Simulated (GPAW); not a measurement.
CaF2 (Fluorite), treated twice.

Symmetry: Fm-3m, No. 225, cubic system. Conventional cell: a = 5.462 Å, b = 5.462 Å, c = 5.462 Å, α = 90.00°, β = 90.00°, γ = 90.00°. Nearest to Ca lie 8 F at 2.37 Å. F has 4 Ca at 2.37 Å nearest. Farther neighbours and most contacts between anions are not listed.

```cif
data_structure
_symmetry_space_group_name_H-M 'P 1'
_symmetry_Int_Tables_number 1
_cell_length_a 3.8622
_cell_length_b 3.8622
_cell_length_c 3.8622
_cell_angle_alpha 60.000
_cell_angle_beta 60.000
_cell_angle_gamma 60.000
_cell_volume 40.74
loop_
_atom_site_label
_atom_site_type_symbol
_atom_site_fract_x
_atom_site_fract_y
_atom_site_fract_z
_atom_site_occupancy
Ca1 Ca 0.00000 0.00000 0.00000 1
F2 F 0.25000 0.25000 0.25000 1
F3 F 0.75000 0.75000 0.75000 1
```

The cell and positions come from the Crystallography Open Database and are kept as given unless a step says otherwise.

The first (GPAW, G0W0 on LDA, PAW, 6×6×6 mesh, 214 bands, screening to 175 eV, Godby-Needs plasmon pole) moved the gap on the mesh from 6.90 eV to 10.38 eV.

What gap does the second give (GPAW, G0W0 with rALDA vertex on LDA, PAW, 6×6×6 mesh, 99 bands, screening to 105 eV, Godby-Needs plasmon pole)?

10.48 eV, that is +0.10 eV from the first. 

These stock PAW sets were not made for GW.

In the G0W0 with rALDA vertex run levels were corrected at 2 k points alone, so a gap called «on the mesh» is the least over those, and an edge elsewhere would be missed.

Wall times in the study that this comes from, which may hold more runs than are used here (GPAW, LDA, CaF2, 3 atoms, k-mesh 6×6×6, cutoff 600 eV), all on 12 MPI ranks of Arm Neoverse V1, shared host:

| run | bands | screening cutoff | frequencies | wall time |
| --- | --- | --- | --- | --- |
| states at fixed density | 224 | – | – | 11 s |
| GW | 214 | 175 eV | plasmon pole | 8 min |
| GW | 99 | 105 eV | plasmon pole | 97 s |

Each time is that of one step. Some steps read the files of earlier runs, which need not all be listed here.

[Paths, hosts, dates, memory and timing lines, banners, echoed tables and standing remarks are left out of the program output.]

[Logs are printed without paths, hosts, clocks, repeated set-up lines and the standing remarks that a program may print on its own settings, such as how far it seeks lower states.]

[Runs of the session that timed out or met a known fault of the program may be left out.]

[Hosts, paths, dates, database ids (printed as entryN), source tags and the programs' standing remarks are cut or masked in the printed files.]
